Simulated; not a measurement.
**Magnetic state of hypothetical GdCuN2 from several starts**

Does hypothetical GdCuN2 prefer parallel or opposed moments?

Main program and level: unnamed code; PBE with U = 6 eV on Cu d and U = 6 eV on Gd f; plane-wave spin-polarised DFT, collinear, default PAW files, relaxation of atoms and cell.

Report form: the programs' logs are mostly left out.

In doubt: couplings from runs with rigid moments are approximate, which bears on exchange couplings and what follows from them.

## 1. Starting point

Symmetry: Amm2, No. 38, orthorhombic system. Conventional cell: a = 3.650 Å, b = 4.545 Å, c = 5.981 Å, α = 90.00°, β = 90.00°, γ = 90.00°. Gd has 8 N at 2.62 to 2.71 Å nearest. Nearest to Cu lie 4 N at 1.94 to 1.98 Å. Nearest to N lie 1 N at 1.41 Å and 2 Cu at 1.94 to 1.98 Å and 4 Gd at 2.62 to 2.71 Å. invented: TbFeC2 (Amm2) with Cu for Fe, Gd for Tb, N for C. Farther neighbours and most contacts between anions are not listed.

Structure file:

```
Gd Cu N
1.0
     3.64955    0.00000    0.00000
     0.00000    2.27232    2.99071
     0.00000   -2.27232    2.99071
Gd Cu N
1 1 2
Direct
  0.00000 0.99161 0.99161
  0.50000 0.39157 0.39157
  0.50000 0.54588 0.85593
  0.50000 0.85593 0.54588
```

## 2. A first, coarse relaxation

Lattice and positions are set free, within the symmetry that the program keeps.

Contents of input.yaml:

```yaml
crystal:
  lattice:
    - [3.649553, 0.0, 0.0]
    - [0.0, 2.272325, 2.990709]
    - [0.0, -2.272325, 2.990709]
  atoms:
    - { symbol: Gd, position: [0.0, 0.99161469, 0.99161469], spin: 7.0 }
    - { symbol: Cu, position: [0.5, 0.39157178, 0.39157178], spin: 1.0 }
    - { symbol: "N", position: [0.5, 0.54588072, 0.85593272] }
    - { symbol: "N", position: [0.5, 0.85593272, 0.54588072] }
magnetization:
  spin_polarized: true
kpoints:
  mp_grid: { grid: [6, 6, 6] }
hamiltonian:
  xc: pbe
  hubbard:
    sites:
      - { species: Cu, l: d, u_eff: 6.0 }
      - { species: Gd, l: f, u_eff: 6.0 }
scf:
  occupations: { method: fermi_dirac, width: 0.02 }
  lower_state_search: "off"
relax:
  adjacent_minimum: "off"
  f_tol: 0.05
  max_steps: 40
  cell: { stress_tol: 0.5 }
```

On the command line:

```
$ dft run input.yaml --threads 2 --pin off --max-ram 5120MiB --backend cpu --events-out ev --progress --plain --runs-dir out
```

Wall time 3.2 min (2 threads of Arm Neoverse V1, shared host); peak memory 0.56 GiB.

Step by step:

| step | energy less that of the first step (eV) | largest force component (eV/Å) | pressure (GPa) | volume (Å³) |
| --- | --- | --- | --- | --- |
| 1 | 0.0000 | 1.0874 | 9.40 | 49.60 |
| 2 | -0.2293 | 0.9615 | 5.74 | 50.11 |
| 3 | -0.2998 | 0.5326 | 0.94 | 50.97 |
| 4 | -0.3235 | 0.1287 | -0.08 | 51.14 |
| 5 | -0.3265 | 0.1248 | -0.09 | 51.17 |
| 6 | -0.3316 | 0.0885 | -0.04 | 51.25 |
| 7 | -0.3349 | 0.0159 | 0.17 | 51.39 |
| 8* | -0.3609 | 0.0164 | 0.79 | 51.39 |
| 9 | -0.3623 | 0.0240 | 0.50 | 51.70 |
| 10 | -0.3588 | 0.0847 | 1.93 | 52.77 |
| 11 | -0.3451 | 0.1359 | -3.39 | 54.07 |
| 12 | -0.3643 | 0.0410 | -0.12 | 53.24 |
| 13 | -0.3672 | 0.0071 | 0.01 | 52.85 |
| 14* | -0.3738 | 0.0066 | 0.06 | 52.85 |

Relaxation steps marked * repeat the geometry before them on a plane-wave basis chosen anew for their cell, so energy and pressure can jump there. Relaxation step 11 was tried and not accepted.

Forces are held to the 4 operations that the run works with; a distortion that breaks them can't arise in this run.

| cell as run | before | after | change |
| --- | --- | --- | --- |
| a (Å) | 3.650 | 3.593 | -1.5 % |
| b (Å) | 3.756 | 4.046 | +7.7 % |
| c (Å) | 3.756 | 4.046 | +7.7 % |
| α (°) | 74.45 | 63.97 | -14.1 % |
| volume (Å³/atom) | 12.40 | 13.21 | +6.5 % |

The atoms that moved most (Å, as changes of fractional coordinates times the final cell):

| atom | dx | dy | dz | length |
| --- | --- | --- | --- | --- |
| Gd1 | 0.000 | 0.000 | 0.285 | 0.285 |
| N3 | 0.000 | -0.054 | -0.128 | 0.139 |
| N4 | 0.000 | 0.054 | -0.128 | 0.139 |
| Cu2 | 0.000 | 0.000 | -0.029 | 0.029 |

The relaxed structure:

```xyz
4
Lattice="3.5931 0.0000 0.0000 0.0000 2.1430 3.4317 0.0000 -2.1430 3.4317" Properties=species:S:1:pos:R:3 pbc="T T T"
Gd    0.0000    0.0000    7.0907
Cu    1.7966    0.0000    2.6587
N     1.7966   -0.7183    4.6827
N     1.7966    0.7183    4.6827
```

The relaxation ends with a largest force component of 0.0066 eV/Å and a pressure of 0.06 GPa.

## 3. Relaxation

This relaxation starts from the cell in which the run before ended, with a plane-wave basis chosen for that cell.

input.yaml, the sections that differ from step 2:

```yaml
crystal:
  lattice:
    - [3.59314576, 0.0, 0.0]
    - [0.0, 2.14298684, 3.43173645]
    - [0.0, -2.14298684, 3.43173645]
  atoms:
    - { symbol: Gd, position: [0.0, 0.03310476, 0.03310476], spin: 7.0 }
    - { symbol: Cu, position: [0.5, 0.3873749, 0.3873749], spin: 1.0 }
    - { symbol: "N", position: [0.5, 0.5146578, 0.84986245] }
    - { symbol: "N", position: [0.5, 0.84986245, 0.5146578] }
kpoints:
  mp_grid: { grid: [8, 8, 8] }
relax:
  adjacent_minimum: "off"
  f_tol: 0.01
  max_steps: 60
  cell: {}
# magnetization, hamiltonian, scf: as in step 2
```

Elapsed: 3.1 min, on 2 threads; peak memory 0.75 GiB; 6.1 min of CPU time.

Relaxation path:

| step | energy less that of the first step (eV) | largest force component (eV/Å) | pressure (GPa) | volume (Å³) |
| --- | --- | --- | --- | --- |
| 1 | 0.0000 | 0.0849 | 0.12 | 52.85 |
| 2 | -0.0001 | 0.0486 | 0.12 | 52.90 |
| 3 | -0.0002 | 0.0203 | 0.07 | 52.93 |
| 4 | -0.0001 | 0.0068 | -0.05 | 52.99 |
| 5 | -0.0001 | 0.0050 | 0.02 | 52.97 |
| 6* | -0.0005 | 0.0051 | 0.03 | 52.97 |
| 7 | -0.0003 | 0.0040 | 0.00 | 53.02 |
| 8* | -0.0005 | 0.0039 | 0.01 | 53.02 |

Relaxation steps marked * repeat the geometry before them on a plane-wave basis chosen anew for their cell, so energy and pressure can jump there.

Forces are held to the 4 operations that the run works with; a distortion that breaks them can't arise in this run.

| conventional cell, symmetrised | before | after | change |
| --- | --- | --- | --- |
| a (Å) | 3.593 | 3.598 | +0.1 % |
| b (Å) | 4.286 | 4.279 | -0.2 % |
| c (Å) | 6.863 | 6.886 | +0.3 % |
| volume (Å³/atom) | 13.21 | 13.25 | +0.3 % |

The atoms that moved most (Å, as changes of fractional coordinates times the final cell):

| atom | dx | dy | dz | length |
| --- | --- | --- | --- | --- |
| Gd1 | 0.000 | 0.000 | 0.013 | 0.013 |
| N3 | 0.000 | -0.003 | -0.006 | 0.007 |
| N4 | 0.000 | 0.003 | -0.006 | 0.007 |

The relaxed structure:

```cif
data_structure
_symmetry_space_group_name_H-M 'P 1'
_symmetry_Int_Tables_number 1
_cell_length_a 3.5982
_cell_length_b 4.0538
_cell_length_c 4.0538
_cell_angle_alpha 63.717
_cell_angle_beta 90.000
_cell_angle_gamma 90.000
_cell_volume 53.02
loop_
_atom_site_label
_atom_site_type_symbol
_atom_site_fract_x
_atom_site_fract_y
_atom_site_fract_z
_atom_site_occupancy
Gd1 Gd 0.00000 0.03498 0.03498 1
Cu2 Cu 0.50000 0.38736 0.38736 1
N3 N 0.50000 0.51310 0.84957 1
N4 N 0.50000 0.84957 0.51310 1
```

## 4. Start 1: ferro ++

The first start has every moment pointing the same way.

input.yaml, the sections that differ from step 3:

```yaml
crystal:
  lattice:
    - [3.59824564, 0.0, 0.0]
    - [0.0, 2.13969395, 3.4431405]
    - [0.0, -2.13969395, 3.4431405]
  atoms:
    - { symbol: Gd, position: [0.0, 0.03497541, 0.03497541], spin: 7.0 }
    - { symbol: Cu, position: [0.5, 0.3873608, 0.3873608], spin: 1.0 }
    - { symbol: "N", position: [0.5, 0.51309859, 0.84956511] }
    - { symbol: "N", position: [0.5, 0.84956511, 0.51309859] }
scf:
  occupations: { method: fermi_dirac, width: 0.02 }
checkpoint:
  write: ground.run
  compress: false
  write_wavefunctions: false
  write_every: 100000
# magnetization, kpoints, hamiltonian: as in step 3
# relax: removed
```

Run time: 37 s. Hardware: 2 threads; peak memory 0.69 GiB; 71 s of CPU time.

Site moment by atom:

| atom | site moment (μB) |
| --- | --- |
| Gd1 | 6.95 |
| Cu2 | -0.01 |
| N3 | -0.04 |
| N4 | -0.04 |

The run ends ferromagnetic, with moments up to 6.95 μB; some typed moments fell under 0.15 μB.

## 5. Run 2 (antiferro q=(0,0,1/2) +−+−)

Wavevectors q are in fractions of the reciprocal vectors of the first cell as typed.

Opposed moments come next; the k mesh has the same density, so that energies compare.

To compare like with like, the orbital state of the lowest run so far is carried over.

This order needs a doubled cell of 8 atoms.

Contents of input.yaml:

```yaml
crystal:
  lattice:
    - [3.59824564, 0.0, 0.0]
    - [0.0, 2.13969395, 3.4431405]
    - [0.0, -4.2793879, 6.886281]
  atoms:
    - { symbol: Gd, position: [0.0, 0.03497541, 0.017487705], spin: 7.0 }
    - { symbol: Gd, position: [0.0, 0.03497541, 0.517487705], spin: -7.0 }
    - { symbol: Cu, position: [0.5, 0.3873608, 0.1936804], spin: 1.0 }
    - { symbol: Cu, position: [0.5, 0.3873608, 0.6936804], spin: -1.0 }
    - { symbol: "N", position: [0.5, 0.51309859, 0.424782555] }
    - { symbol: "N", position: [0.5, 0.51309859, 0.924782555] }
    - { symbol: "N", position: [0.5, 0.84956511, 0.256549295] }
    - { symbol: "N", position: [0.5, 0.84956511, 0.756549295] }
magnetization:
  spin_polarized: true
kpoints:
  mp_grid: { grid: [8, 8, 4] }
hamiltonian:
  xc: pbe
  hubbard:
    occupation_matrices:
      a0_more:
        matrix:
          - [0.998, 0.0, 0.0, 0.0, 0.0, 0.0, 0.0]
          - [0.0, 0.998, 0.0, 0.0, 0.0, 0.0, 0.0]
          - [0.0, 0.0, 0.998, 0.0, 0.0, 0.0, 0.0]
          - [0.0, 0.0, 0.0, 0.998, 0.0, 0.0, 0.0]
          - [0.0, 0.0, 0.0, 0.0, 0.998, 0.0, 0.0]
          - [0.0, 0.0, 0.0, 0.0, 0.0, 0.998, 0.0]
          - [0.0, 0.0, 0.0, 0.0, 0.0, 0.0, 0.998]
      a0_less:
        matrix:
          - [0.0036, 0.0, 0.0, -0.0001, 0.0, 0.0, 0.0]
          - [0.0, 0.0061, 0.0, 0.0, 0.0, 0.0002, 0.0]
          - [0.0, 0.0, 0.0029, 0.0, 0.0, 0.0, -0.0017]
          - [-0.0001, 0.0, 0.0, 0.002, 0.0, 0.0, 0.0]
          - [0.0, 0.0, 0.0, 0.0, 0.0147, 0.0, 0.0]
          - [0.0, 0.0002, 0.0, 0.0, 0.0, 0.0045, 0.0]
          - [0.0, 0.0, -0.0017, 0.0, 0.0, 0.0, 0.0076]
      a1_more:
        matrix:
          - [0.9695, 0.0, 0.0, 0.0069, 0.0]
          - [0.0, 0.9878, 0.0, 0.0, 0.0]
          - [0.0, 0.0, 0.9588, 0.0, 0.0]
          - [0.0069, 0.0, 0.0, 0.9681, 0.0]
          - [0.0, 0.0, 0.0, 0.0, 0.9875]
      a1_less:
        matrix:
          - [0.9692, 0.0, 0.0, 0.005, 0.0]
          - [0.0, 0.9871, 0.0, 0.0, 0.0]
          - [0.0, 0.0, 0.9527, 0.0, 0.0]
          - [0.005, 0.0, 0.0, 0.9688, 0.0]
          - [0.0, 0.0, 0.0, 0.0, 0.9864]
    sites:
      - { site: 0, l: f, u_eff: 6.0, starting_ns: [{ spin: up, occupation_matrix: a0_more }, { spin: down, occupation_matrix: a0_less }] }
      - { site: 1, l: f, u_eff: 6.0, starting_ns: [{ spin: up, occupation_matrix: a0_less }, { spin: down, occupation_matrix: a0_more }] }
      - { site: 2, l: d, u_eff: 6.0, starting_ns: [{ spin: up, occupation_matrix: a1_more }, { spin: down, occupation_matrix: a1_less }] }
      - { site: 3, l: d, u_eff: 6.0, starting_ns: [{ spin: up, occupation_matrix: a1_less }, { spin: down, occupation_matrix: a1_more }] }
scf:
  occupations: { method: fermi_dirac, width: 0.02 }
  lower_state_search: "off"
checkpoint:
  write: ground.run
  compress: false
  write_wavefunctions: false
  write_every: 100000
```

The job ended after 67 s (2 threads; peak memory 1.1 GiB).

Site moment by atom:

| atom | site moment (μB) |
| --- | --- |
| Gd1 | 6.95 |
| Gd2 | -6.95 |
| Cu3 | 0.00 |
| Cu4 | 0.00 |
| N5 | 0.03 |
| N6 | -0.03 |
| N7 | -0.02 |
| N8 | 0.02 |

The run ends antiferromagnetic, with moments up to 6.95 μB; some typed moments fell under 0.15 μB, 0.499 meV an atom above the first run in free energy.

## 6. Run 3 (antiferro q=(0,1/2,1/2) +−−+)

The density is converged from the given moments; the state reached depends on that start.

To compare like with like, the orbital state of the lowest run so far is carried over.

The cell is doubled to 8 atoms to hold this order.

This run holds the same structure in another cell (b 4.054 → 8.108 Å, c 8.108 → 6.886 Å, α 63.7 → 31.9°).

Changes to input.yaml since step 5:

```diff
@@ -3,13 +3,13 @@
     - [3.59824564, 0.0, 0.0]
-    - [0.0, 2.13969395, 3.4431405]
-    - [0.0, -4.2793879, 6.886281]
+    - [0.0, 4.2793879, 6.886281]
+    - [0.0, 0.0, 6.886281]
   atoms:
-    - { symbol: Gd, position: [0.0, 0.03497541, 0.017487705], spin: 7.0 }
-    - { symbol: Gd, position: [0.0, 0.03497541, 0.517487705], spin: -7.0 }
-    - { symbol: Cu, position: [0.5, 0.3873608, 0.1936804], spin: 1.0 }
-    - { symbol: Cu, position: [0.5, 0.3873608, 0.6936804], spin: -1.0 }
-    - { symbol: "N", position: [0.5, 0.51309859, 0.424782555] }
-    - { symbol: "N", position: [0.5, 0.51309859, 0.924782555] }
-    - { symbol: "N", position: [0.5, 0.84956511, 0.256549295] }
-    - { symbol: "N", position: [0.5, 0.84956511, 0.756549295] }
+    - { symbol: Gd, position: [0.0, 0.0, 0.03497541], spin: 7.0 }
+    - { symbol: Gd, position: [0.0, 0.5, 0.03497541], spin: -7.0 }
+    - { symbol: Cu, position: [0.5, 0.0, 0.3873608], spin: -1.0 }
+    - { symbol: Cu, position: [0.5, 0.5, 0.3873608], spin: 1.0 }
+    - { symbol: "N", position: [0.5, 0.83176674, 0.84956511] }
+    - { symbol: "N", position: [0.5, 0.33176674, 0.84956511] }
+    - { symbol: "N", position: [0.5, 0.16823326, 0.51309859] }
+    - { symbol: "N", position: [0.5, 0.66823326, 0.51309859] }
 magnetization:
@@ -17,3 +17,3 @@
 kpoints:
-  mp_grid: { grid: [8, 8, 4] }
+  mp_grid: { grid: [8, 4, 8] }
 hamiltonian:
@@ -57,4 +57,4 @@
       - { site: 1, l: f, u_eff: 6.0, starting_ns: [{ spin: up, occupation_matrix: a0_less }, { spin: down, occupation_matrix: a0_more }] }
-      - { site: 2, l: d, u_eff: 6.0, starting_ns: [{ spin: up, occupation_matrix: a1_more }, { spin: down, occupation_matrix: a1_less }] }
-      - { site: 3, l: d, u_eff: 6.0, starting_ns: [{ spin: up, occupation_matrix: a1_less }, { spin: down, occupation_matrix: a1_more }] }
+      - { site: 2, l: d, u_eff: 6.0, starting_ns: [{ spin: up, occupation_matrix: a1_less }, { spin: down, occupation_matrix: a1_more }] }
+      - { site: 3, l: d, u_eff: 6.0, starting_ns: [{ spin: up, occupation_matrix: a1_more }, { spin: down, occupation_matrix: a1_less }] }
 scf:
```

The job ended after 47 s (2 threads; peak memory 0.93 GiB).

Site moment by atom:

| atom | site moment (μB) |
| --- | --- |
| Gd1 | 6.95 |
| Gd2 | -6.95 |
| Cu3 | -0.01 |
| Cu4 | 0.01 |
| N5 | 0.02 |
| N6 | -0.02 |
| N7 | 0.02 |
| N8 | -0.02 |

The run ends antiferromagnetic, with moments up to 6.95 μB; some typed moments fell under 0.15 μB, 0.453 meV an atom above the first run in free energy.

## 7. Order 4, typed as antiferro q=(0,0,1/2) +−−+

To compare like with like, the orbital state of the lowest run so far is carried over.

This order needs a doubled cell of 8 atoms.

Changes to input.yaml since step 6:

```diff
@@ -3,13 +3,13 @@
     - [3.59824564, 0.0, 0.0]
-    - [0.0, 4.2793879, 6.886281]
-    - [0.0, 0.0, 6.886281]
+    - [0.0, 2.13969395, 3.4431405]
+    - [0.0, -4.2793879, 6.886281]
   atoms:
-    - { symbol: Gd, position: [0.0, 0.0, 0.03497541], spin: 7.0 }
-    - { symbol: Gd, position: [0.0, 0.5, 0.03497541], spin: -7.0 }
-    - { symbol: Cu, position: [0.5, 0.0, 0.3873608], spin: -1.0 }
-    - { symbol: Cu, position: [0.5, 0.5, 0.3873608], spin: 1.0 }
-    - { symbol: "N", position: [0.5, 0.83176674, 0.84956511] }
-    - { symbol: "N", position: [0.5, 0.33176674, 0.84956511] }
-    - { symbol: "N", position: [0.5, 0.16823326, 0.51309859] }
-    - { symbol: "N", position: [0.5, 0.66823326, 0.51309859] }
+    - { symbol: Gd, position: [0.0, 0.03497541, 0.017487705], spin: 7.0 }
+    - { symbol: Gd, position: [0.0, 0.03497541, 0.517487705], spin: -7.0 }
+    - { symbol: Cu, position: [0.5, 0.3873608, 0.1936804], spin: -1.0 }
+    - { symbol: Cu, position: [0.5, 0.3873608, 0.6936804], spin: 1.0 }
+    - { symbol: "N", position: [0.5, 0.51309859, 0.424782555] }
+    - { symbol: "N", position: [0.5, 0.51309859, 0.924782555] }
+    - { symbol: "N", position: [0.5, 0.84956511, 0.256549295] }
+    - { symbol: "N", position: [0.5, 0.84956511, 0.756549295] }
 magnetization:
@@ -17,3 +17,3 @@
 kpoints:
-  mp_grid: { grid: [8, 4, 8] }
+  mp_grid: { grid: [8, 8, 4] }
 hamiltonian:
```

Run time: 65 s. Hardware: 2 threads; peak memory 1.1 GiB.

The run ends antiferromagnetic, with moments up to 6.95 μB; some typed moments fell under 0.15 μB, 0.499 meV an atom above the first run in free energy.

## 8. The states side by side

Lowest of the starts tried; no proof of the ground state; magnetic atoms are those with over 0.25 μB in the lowest state with moments; «order kept» is no where a typed moment turned over or fell under 0.15 μB. Ranking, by row:

| typed order | final state | order kept | energy over the lowest (meV an atom) | energy (meV a magnetic atom) | largest moment (μB) | net moment (μB a cell) | atoms |
| --- | --- | --- | --- | --- | --- | --- | --- |
| ferro ++ | ferromagnetic | no | 0 | 0 | 6.952 | 7.066 | 4 |
| antiferro q=(0,1/2,1/2) +--+ | antiferromagnetic | no | 0.453 | 1.811 | 6.952 | 0 | 8 |
| antiferro q=(0,0,1/2) +--+ | antiferromagnetic | no | 0.499 | 1.997 | 6.951 | 0 | 8 |
| antiferro q=(0,0,1/2) +-+- | antiferromagnetic | no | 0.499 | 1.997 | 6.951 | 0 | 8 |

## 9. Summary of results

* lowest state found: ferromagnetic (typed ferro ++)
* largest site moment in that state: 6.95 μB
* net moment a cell in that state: 7.07 μB
* next state: antiferromagnetic, 1.81 meV a magnetic atom higher

What this shows: Of the runs that finished, the ferromagnetic state from the start «ferro ++» lies lowest, with moments up to 6.95 μB, 1.8 meV a magnetic atom below the next, an antiferromagnetic state. The two lowest states lie so close that the mesh, the functional or spin–orbit coupling could swap them. A coupling run on the lowest state with moments reads a negative rotation (-1.1 meV a cell at q = (-0.50, 0.10, 0.10) of its cell, a point of a coarse mesh), so another order, collinear or not, may lie lower; for orders in the ranking the self-consistent energies outweigh this reading. These are free energies at a smearing of 0.02 eV. Over both relaxations the volume changed by +6.9 %. The shortest Cu–Cu distance went from 3.65 to 3.60 Å.

Caveats: Only free energies at a smearing of 0.02 eV are compared; with states at the Fermi level the differences shift at zero width. Only the starts of this study were tried; further patterns, canted and longer-period orders are not in the ranking. The 4f shell is half filled, so it carries no orbital moment to first order.

[Logs and program files are shortened in this print: banners, set-up blocks, solver, clock and traceback lines can be left out without a mark of their own.]

[Logs are printed without paths, hosts, clocks, repeated set-up lines and the standing remarks that a program may print on its own settings, such as how far it seeks lower states.]

[Hosts, paths, dates, database ids (printed as entryN), source tags and the programs' standing remarks are cut or masked in the printed files.]

[Where a cell is said to come from a database of computed structures, the database is the Materials Project.]
